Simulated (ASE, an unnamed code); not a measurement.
# A ladder of settings on Zhiqinite (Fddd), TiSi2 (72 atoms), part 2 of 3

One fixed geometry of Zhiqinite (Fddd), TiSi2 (72 atoms) is solved on a ladder of settings. A setting counts as converged where the r.m.s. difference of forces stays under 1 % of the r.m.s. force.

unnamed code; Kohn-Sham DFT, PBE, PAW (set soft_2), plane waves.

So far. Step 4 (Functional PBEsol): Forces differ from the reference by 20 meV/Å r.m.s., 2.9 % of their size; the pressure by -4.1 GPa. Step 5 (Accuracy low): Forces differ from the reference by 0 meV/Å r.m.s., 0 % of their size. The change had no effect here: energy, forces and cycles are those of the reference.

The database entry behind the starting cell is an old determination (1939), so it need not match the best structure at ambient conditions.

## 6. Support functions high

The cell is solved in localised support functions. The level high gives here a grid of 90×48×48 points and a radius of 4.44 Å.

This step: Kohn-Sham DFT, PBE, PAW (set soft_2), localised support functions (high) (unnamed code).

The input, input.yaml:

```yaml
crystal:
  lattice:
    - [14.319, 0.0, 0.0]
    - [0.0, 8.236, 0.0]
    - [0.0, 0.0, 8.523]
  atoms:
    [... the 72 atom lines of step 2 ...]
kpoints:
  mp_grid: { grid: [1, 2, 2] }
hamiltonian:
  xc: pbe
scf:
  occupations: { method: gaussian, width: 0.05 }
  eigensolver: { kind: { support_functions: { accuracy: high } } }
  max_iter: 150
output:
  forces: true
  stress: true
  eigenvalues: true
```

Launch:

```
> dft run input.yaml --threads 8 --pin off --max-ram 15872MiB --backend cpu --events-out ev --progress --plain --runs-dir out
```

Numbers of over 12 decimals in the logs are rounded to 6 here.

The program printed:

```text
Warning: scf.eigensolver.kind.support_functions: disabling space-group detection — the functions' gradient is summed over unrotated k-points, so no spatial operation reduces the k-mesh or symmetrises the density; time reversal is kept, so that k and −k are solved as one point where they differ and the mesh holds both, and exact exchange and, on two spinor components, a DFT+U term hold to it where the run has them: [...]
settings of this run that can trade accuracy for cost: scf.eigensolver.kind.support_functions [...]
[...]
Crystal: 72 atoms, lattice volume = 1005.128 Å³
Basis set: ecut = 420 eV, 19645 PW (Γ), exchange–correlation on 240×120×120 points (8 copies of the dense FFT grid, shifted against one another)
Bands: 288, of which v1, the nominal top of the filled ones, is band 240 counted from 1 (239 counted from 0)
Symmetry: 1 space group operations
k-points: 4
[...]
Eigensolver: Support functions (high, 90×48×48 points, laid for a spacing of at most 0.186952 Å, radius 4.439491 Å, 1 species' potentials softened for the grid, 2 wholly corrected for its errors in the mean over positions, 2 with the egg-box correction, energy correction by stochastic trace)
[...]
SCF iter   1: F=—  HF=-90535.114964 eV  |F-HF|=—  |Δ(HF+E_count)|=         —  Δρ=3.99e-2  dr2=3.59e1  ethr=1.00e-1
[...]
SCF iter  10: F=—  HF=-90546.229315 eV  |F-HF|=—  |Δ(HF+E_count)|=   2.25e-4  Δρ=1.02e-6  dr2=1.44e-8  ethr=1.47e-10  κ⁻¹=1.6e-8(r=7)
SCF iter  11: F=-90546.229492 eV  HF=-90546.229492 eV  |F-HF|=4.12e-9  |Δ(HF+E_count)|=   1.77e-4  Δρ=5.83e-7  dr2=5.18e-9  ethr=3.01e-12
SCF 1 converged in 11 iterations: F = -90546.232220 eV  dr2 = 5.18e-9
[...]
SCF converged after 11 iterations
Stability not checked: this state was not tested for a lower state beside it, because the mixer in use, unlike msr1, does not test its closes by its own steps (another_mixer; see scf.mixing.algorithm and scf.lower_state_search)
Free energy (F): -90546.232220 eV
[...]
Internal energy: -90546.203497 eV  (E = F + TS)
E sigma→0 (E₀):  -90546.217858 eV
Entropy (-TS):   -0.028723 eV (-0.399 meV/atom)
Fermi energy:    12.562065 eV
[...]
Σ components = -90546.232220   (vs F -90546.232220, Δ=0.00e0)
--- Forces (eV/Å), atoms counted from 1 ---
  atom   1  Ti     0.78703905     0.06989031    -0.66933986
  atom   2  Ti    -1.36677537     0.04318837     2.38053327
  atom   3  Ti     0.20343694     0.35797819     1.20916737
  atom   4  Ti    -0.43074704    -0.35650721    -0.73871490
[...]
atom  72  Si    -0.10094494     0.39991042     0.09377582
  max |Σ_I F_I| component: 1.93e-3 eV/Å
--- Stress (GPa, compression-positive) ---
        4.501233      -0.300853      -0.192258
       -0.300853       2.358787      -0.334783
       -0.192258      -0.334783       4.582971
  P = ⅓ Tr σ = 3.8143 GPa (38.143 kbar)
--- Band table (eV) ---
[...]
```

The job ended after 2.4 min (8 threads of Arm Neoverse V2, shared host; peak memory 4.4 GiB).

The program notes that the band table was not solved further than the SCF left it and it switched symmetry off.

Keys that differ from the reference: support_functions.accuracy = "high" and scf.max_iter = 150.

Forces differ from the reference by 0.14 meV/Å r.m.s., 0.020 % of their size, well within a tolerance of 1 %; the energy by -0.91 meV/atom. It took 2.4 min and 11 cycles; the reference's time can't be set against it, since the two runs asked for unlike analyses.

## 7. K-mesh 2×3×3

Large cells are often run on few k-points; this run checks whether the reference had enough.

This step: Kohn-Sham DFT, PBE, PAW (set soft_2), plane waves (unnamed code).

input.yaml, the sections that differ from step 6:

```yaml
kpoints:
  mp_grid: { grid: [2, 3, 3] }
scf:
  occupations: { method: gaussian, width: 0.05 }
output:
  forces: true
  stress: true
  populations: true
  dos:
    method: { smearing: { sigma: 0.15 } }
    de: 0.1
    projected: { site_lists: { Si: [Si], Ti: [Ti] } }
  eigenvalues: true
# crystal, hamiltonian: as in step 6
```

The program printed:

```text
[...]
Crystal: 72 atoms, lattice volume = 1005.128 Å³
Basis set: ecut = 420 eV, 19645 PW (Γ), exchange–correlation on 192×120×120 points (8 copies of the dense FFT grid, shifted against one another)
Bands: 312, of which v1, the nominal top of the filled ones, is band 240 counted from 1 (239 counted from 0)
Symmetry: 1 space group operations
[...]
k-points: 10 of 18 (time reversal used)
[...]
SCF iter   1: F=—  HF=-90547.220741 eV  |F-HF|=—  |Δ(HF+E_count)|=         —  Δρ=4.30e-3  dr2=2.79e-1  ethr=1.77e-3  ⟨swp⟩=6.0  Hψ=13610  notcnv=0  defer=73
[...]
SCF iter   6: F=—  HF=-90547.185883 eV  |F-HF|=—  |Δ(HF+E_count)|=   2.50e-4  Δρ=5.09e-6  dr2=1.10e-6  ethr=2.91e-9  ⟨swp⟩=2.0  Hψ=3947  notcnv=0  defer=484
SCF iter   7: F=-90547.185883 eV  HF=-90547.185883 eV  |F-HF|=7.54e-8  |Δ(HF+E_count)|=   5.63e-8  Δρ=1.40e-6  dr2=8.24e-8  ethr=2.08e-11  ⟨swp⟩=12.8  Hψ=15396  notcnv=0
SCF 1 converged in 7 iterations: F = -90547.185883 eV  dr2 = 8.24e-8
[...]
SCF converged after 7 iterations
Free energy (F): -90547.185883 eV
[...]
Internal energy: -90547.157214 eV  (E = F + TS)
E sigma→0 (E₀):  -90547.171548 eV
Entropy (-TS):   -0.028669 eV (-0.398 meV/atom)
Fermi energy:    12.687054 eV
[...]
Σ components = -90547.185883   (vs F -90547.185883, Δ=0.00e0)
--- Forces (eV/Å), atoms counted from 1 ---
  atom   1  Ti     0.83551439    -0.01179687    -0.62406187
  atom   2  Ti    -1.45638158     0.02535449     2.36270965
  atom   3  Ti     0.24879396     0.43247835     1.25406312
  atom   4  Ti    -0.42092427    -0.35994845    -0.59271714
[...]
atom  72  Si    -0.08992868     0.44126982     0.04185324
  max |Σ_I F_I| component: 8.86e-6 eV/Å
--- Stress (GPa, compression-positive) ---
        4.416060      -0.230442      -0.326204
       -0.230442       2.833502      -0.389847
       -0.326204      -0.389847       4.592605
  P = ⅓ Tr σ = 3.9474 GPa (39.474 kbar)
--- Band table (eV; the first three rows and the last of 10) ---
[...]
--- Löwdin populations: 72 sites ---
  site symbol       q [e]
     0     Ti     11.6174
     1     Ti     11.6260
     2     Ti     11.6579
[...]
71     Si      4.0870
  spilling = 0.010957 (of n_electrons = 480.000000)
```

Run time: 2.1 min. Hardware: 8 threads; peak memory 11 GiB; 15 min of CPU time.

Forces differ from the reference by 50 meV/Å r.m.s., 7.1 % of their size, far over a tolerance of 1 %; the energy by -14 meV/atom and the pressure by +0.12 GPa. It took 2.1 min and 7 cycles; the reference's time can't be set against it, since the two runs asked for unlike analyses. This is the tighter run, so the reference isn't converged in this setting (nor is this run shown to be).

## 8. Functional BLYP

BLYP pairs Becke exchange with LYP correlation, a common choice for molecules and liquids; it tends to underbind solids.

This step: Kohn-Sham DFT, BLYP, PAW (set soft_2), plane waves (unnamed code).

input.yaml: that of step 7 with these lines changed.

```diff
@@ -8,5 +8,5 @@
 kpoints:
-  mp_grid: { grid: [2, 3, 3] }
+  mp_grid: { grid: [1, 2, 2] }
 hamiltonian:
-  xc: pbe
+  xc: blyp
 scf:
```

The program printed:

```text
[...]
Crystal: 72 atoms, lattice volume = 1005.128 Å³
Basis set: ecut = 420 eV, 19645 PW (Γ), exchange–correlation on 192×120×120 points (8 copies of the dense FFT grid, shifted against one another)
Bands: 312, of which v1, the nominal top of the filled ones, is band 240 counted from 1 (239 counted from 0)
Symmetry: 1 space group operations
[...]
k-points: 4
[...]
SCF iter   1: F=—  HF=-90846.858701 eV  |F-HF|=—  |Δ(HF+E_count)|=         —  Δρ=1.37e-2  dr2=2.36e0  ethr=1.77e-3  ⟨swp⟩=5.8  Hψ=5285  notcnv=0  defer=67
[...]
SCF iter   6: F=—  HF=-90846.381423 eV  |F-HF|=—  |Δ(HF+E_count)|=   1.93e-5  Δρ=1.53e-5  dr2=3.26e-6  ethr=7.31e-9  ⟨swp⟩=2.0  Hψ=1819  notcnv=0  defer=232
SCF iter   7: F=-90846.381423 eV  HF=-90846.381423 eV  |F-HF|=4.01e-8  |Δ(HF+E_count)|=   1.19e-7  Δρ=3.08e-6  dr2=9.23e-8  ethr=2.08e-11  ⟨swp⟩=12.5  Hψ=7100  notcnv=0
SCF 1 converged in 7 iterations: F = -90846.381423 eV  dr2 = 9.23e-8
[...]
SCF converged after 7 iterations
Free energy (F): -90846.381423 eV
[...]
Internal energy: -90846.351178 eV  (E = F + TS)
E sigma→0 (E₀):  -90846.366300 eV
Entropy (-TS):   -0.030246 eV (-0.420 meV/atom)
Fermi energy:    13.010355 eV
[...]
Σ components = -90846.381423   (vs F -90846.381423, Δ=0.00e0)
--- Forces (eV/Å), atoms counted from 1 ---
  atom   1  Ti     0.76518662     0.07956387    -0.61066329
  atom   2  Ti    -1.30760819     0.03129496     2.23807174
  atom   3  Ti     0.20833791     0.33273216     1.13817668
  atom   4  Ti    -0.42173301    -0.34444372    -0.69192199
[...]
atom  72  Si    -0.10122583     0.37374016     0.11538406
  max |Σ_I F_I| component: 1.22e-5 eV/Å
--- Stress (GPa, compression-positive) ---
       11.479175      -0.281846      -0.197773
       -0.281846      10.531701      -0.271706
       -0.197773      -0.271706      10.087498
  P = ⅓ Tr σ = 10.6995 GPa (106.995 kbar)
--- Band table (eV) ---
[...]
--- Löwdin populations: 72 sites ---
  site symbol       q [e]
     0     Ti     11.6257
     1     Ti     11.6366
     2     Ti     11.6684
[...]
71     Si      4.0863
  spilling = 0.009918 (of n_electrons = 480.000000)
```

Wall time 31 s (8 threads); peak memory 6.3 GiB; 3.9 min of CPU time.

Forces differ from the reference by 46 meV/Å r.m.s., 6.6 % of their size; the pressure by +6.9 GPa.

## 9. Cutoff 500 eV

A higher cutoff tests whether the basis of the reference is converged. It goes from 420 to 500 eV.

This step: Kohn-Sham DFT, PBE, PAW (set soft_2), plane waves (unnamed code).

input.yaml: that of step 8 with these lines changed.

```diff
@@ -10,3 +10,3 @@
 hamiltonian:
-  xc: blyp
+  xc: pbe
 scf:
@@ -16,3 +16,3 @@
   stress: true
-  populations: true
+  populations: intrinsic
   dos:
@@ -22 +22,3 @@
   eigenvalues: true
+basis:
+  ecutwfc: "500 eV"
```

The program printed:

```text
[...]
Crystal: 72 atoms, lattice volume = 1005.128 Å³
Basis set: ecut = 500 eV, 25557 PW (Γ), exchange–correlation on 216×128×128 points (8 copies of the dense FFT grid, shifted against one another)
Bands: 312, of which v1, the nominal top of the filled ones, is band 240 counted from 1 (239 counted from 0)
Symmetry: 1 space group operations
[...]
k-points: 4
[...]
SCF iter   1: F=—  HF=-90546.265823 eV  |F-HF|=—  |Δ(HF+E_count)|=         —  Δρ=5.27e-3  dr2=4.78e-1  ethr=1.77e-3  ⟨swp⟩=5.5  Hψ=5310  notcnv=0  defer=99
[...]
SCF iter   6: F=—  HF=-90546.199225 eV  |F-HF|=—  |Δ(HF+E_count)|=   8.14e-4  Δρ=6.25e-6  dr2=1.33e-6  ethr=2.50e-9  ⟨swp⟩=2.0  Hψ=1772  notcnv=0  defer=232
SCF iter   7: F=-90546.199225 eV  HF=-90546.199225 eV  |F-HF|=9.07e-8  |Δ(HF+E_count)|=   9.72e-8  Δρ=1.33e-6  dr2=9.80e-8  ethr=2.08e-11  ⟨swp⟩=11.2  Hψ=7015  notcnv=0
SCF 1 converged in 7 iterations: F = -90546.199225 eV  dr2 = 9.80e-8
[...]
SCF converged after 7 iterations
Free energy (F): -90546.199225 eV
[...]
Internal energy: -90546.170480 eV  (E = F + TS)
E sigma→0 (E₀):  -90546.184852 eV
Entropy (-TS):   -0.028746 eV (-0.399 meV/atom)
Fermi energy:    12.562098 eV
[...]
Σ components = -90546.199225   (vs F -90546.199225, Δ=0.00e0)
--- Forces (eV/Å), atoms counted from 1 ---
  atom   1  Ti     0.78711487     0.06975015    -0.66936757
  atom   2  Ti    -1.36668069     0.04327014     2.38027039
  atom   3  Ti     0.20356914     0.35801292     1.20904920
  atom   4  Ti    -0.43073927    -0.35649794    -0.73867926
[...]
atom  72  Si    -0.10097632     0.39998360     0.09375476
  max |Σ_I F_I| component: 5.00e-6 eV/Å
--- Stress (GPa, compression-positive) ---
        4.507501      -0.300647      -0.192123
       -0.300647       2.364954      -0.334680
       -0.192123      -0.334680       4.590655
  P = ⅓ Tr σ = 3.8210 GPa (38.210 kbar)
--- Band table (eV) ---
[...]
--- intrinsic populations: 72 sites ---
  site symbol       q [e]
     0     Ti     11.7278
     1     Ti     11.7369
     2     Ti     11.7745
[...]
71     Si      4.1363
  spilling = 0.000000 (of n_electrons = 480.000000)
```

It took 41 s on 8 threads; peak memory 7.9 GiB.

Forces differ from the reference by 0.11 meV/Å r.m.s., 0.015 % of their size, well within a tolerance of 1 %; the energy by -0.45 meV/atom.

## 10. Dispersion D4

Semilocal functionals miss long-range dispersion, so a term for it is added. Such a term doesn't depend on the density, so the levels stay.

This step: Kohn-Sham DFT, PBE+D4, PAW (set soft_2), plane waves (unnamed code).

input.yaml: that of step 9 with these lines changed.

```diff
@@ -11,2 +11,3 @@
   xc: pbe
+  dispersion: d4
 scf:
@@ -16,3 +17,3 @@
   stress: true
-  populations: intrinsic
+  populations: true
   dos:
@@ -22,3 +23 @@
   eigenvalues: true
-basis:
-  ecutwfc: "500 eV"
```

The program printed:

```text
[...]
Crystal: 72 atoms, lattice volume = 1005.128 Å³
Basis set: ecut = 420 eV, 19645 PW (Γ), exchange–correlation on 192×120×120 points (8 copies of the dense FFT grid, shifted against one another)
Bands: 312, of which v1, the nominal top of the filled ones, is band 240 counted from 1 (239 counted from 0)
Symmetry: 1 space group operations
[...]
k-points: 4
[...]
SCF iter   1: F=—  HF=-90574.819468 eV  |F-HF|=—  |Δ(HF+E_count)|=         —  Δρ=5.26e-3  dr2=4.77e-1  ethr=1.77e-3  ⟨swp⟩=5.5  Hψ=5308  notcnv=0  defer=95
[...]
SCF iter   6: F=—  HF=-90574.751807 eV  |F-HF|=—  |Δ(HF+E_count)|=   3.52e-5  Δρ=6.26e-6  dr2=1.24e-6  ethr=2.48e-9  ⟨swp⟩=2.0  Hψ=1774  notcnv=0  defer=232
SCF iter   7: F=-90574.751806 eV  HF=-90574.751806 eV  |F-HF|=8.49e-8  |Δ(HF+E_count)|=   8.04e-8  Δρ=1.38e-6  dr2=9.28e-8  ethr=2.08e-11  ⟨swp⟩=11.8  Hψ=6902  notcnv=0
SCF 1 converged in 7 iterations: F = -90574.751806 eV  dr2 = 9.28e-8
[...]
SCF converged after 7 iterations
Free energy (F): -90574.751806 eV
[...]
Internal energy: -90574.723064 eV  (E = F + TS)
E sigma→0 (E₀):  -90574.737435 eV
Entropy (-TS):   -0.028743 eV (-0.399 meV/atom)
Fermi energy:    12.562294 eV
[...]
Σ components = -90574.751806   (vs F -90574.751806, Δ=0.00e0)
--- Forces (eV/Å), atoms counted from 1 ---
  atom   1  Ti     0.78529403     0.06736671    -0.66787370
  atom   2  Ti    -1.36694008     0.04436302     2.37978337
  atom   3  Ti     0.20461943     0.35824868     1.20928443
  atom   4  Ti    -0.43263076    -0.35509667    -0.73819819
[...]
atom  72  Si    -0.09866392     0.38417889     0.09206319
  max |Σ_I F_I| component: 5.86e-6 eV/Å
--- Stress (GPa, compression-positive) ---
       -0.078633      -0.301168      -0.192690
       -0.301167      -2.033370      -0.332688
       -0.192690      -0.332688       0.111640
  P = ⅓ Tr σ = -0.6668 GPa (-6.668 kbar)
--- Band table (eV) ---
[...]
--- Löwdin populations: 72 sites ---
  site symbol       q [e]
     0     Ti     11.6170
     1     Ti     11.6279
     2     Ti     11.6604
[...]
71     Si      4.0805
  spilling = 0.011084 (of n_electrons = 480.000000)
```

Elapsed: 31 s, on 8 threads; peak memory 6.2 GiB; 3.9 min of CPU time.

Forces differ from the reference by 5.8 meV/Å r.m.s., 0.83 % of their size; the pressure by -4.5 GPa.

## 11. Cost against change

Each row is set against the plane-wave reference (Kohn-Sham DFT, PBE, PAW (set soft_2), plane waves; r.m.s. force component 0.698 eV/Å). Energies are set beside the reference only for runs with its functional, potentials and electron count. The program adds a Pulay correction for the finite basis to its stress, so pressure follows the cutoff otherwise than in a code without one. Times are for 8 threads of Arm Neoverse V2, shared host. The reference's time includes the DOS and grids, which some other runs skip.

| run | Δ force, r.m.s. (meV/Å) | share of r.m.s. force (%) | Δ energy (meV/atom) | Δ pressure (GPa) | cycles | time | host memory (GiB) |
| --- | --- | --- | --- | --- | --- | --- | --- |
| reference | - | - | - | - | 7 | 32 s | 6.2 |
| JTH PAW set (1230 eV) | 3.65 | 0.522 | - | 0.162 | 10 | 2.5 min | 11 |
| functional PBEsol | 20.3 | 2.91 | - | -4.06 | 7 | 30 s | 6.3 |
| accuracy low | 0 | 0 | 0 | 0 | 7 | 30 s | 6.2 |
| support functions high | 0.138 | 0.0198 | -0.913 | -0.0131 | 11 | 2.4 min | 4.4 |
| k-mesh 2×3×3 | 49.6 | 7.10 | -14.2 | 0.12 | 7 | 2.1 min | 11 |
| functional BLYP | 46.0 | 6.58 | - | 6.87 | 7 | 31 s | 6.3 |
| cutoff 500 eV | 0.108 | 0.0154 | -0.455 | -0.0064 | 7 | 41 s | 7.9 |
| dispersion D4 | 5.80 | 0.831 | - | -4.49 | 7 | 31 s | 6.2 |

[end of part 2 of 3]

[Logs are printed without paths, hosts, clocks, repeated set-up lines and the standing remarks that a program may print on its own settings, such as how far it seeks lower states.]

[Hosts, paths, dates, database ids (printed as entryN), source tags and the programs' standing remarks are cut or masked in the printed files.]
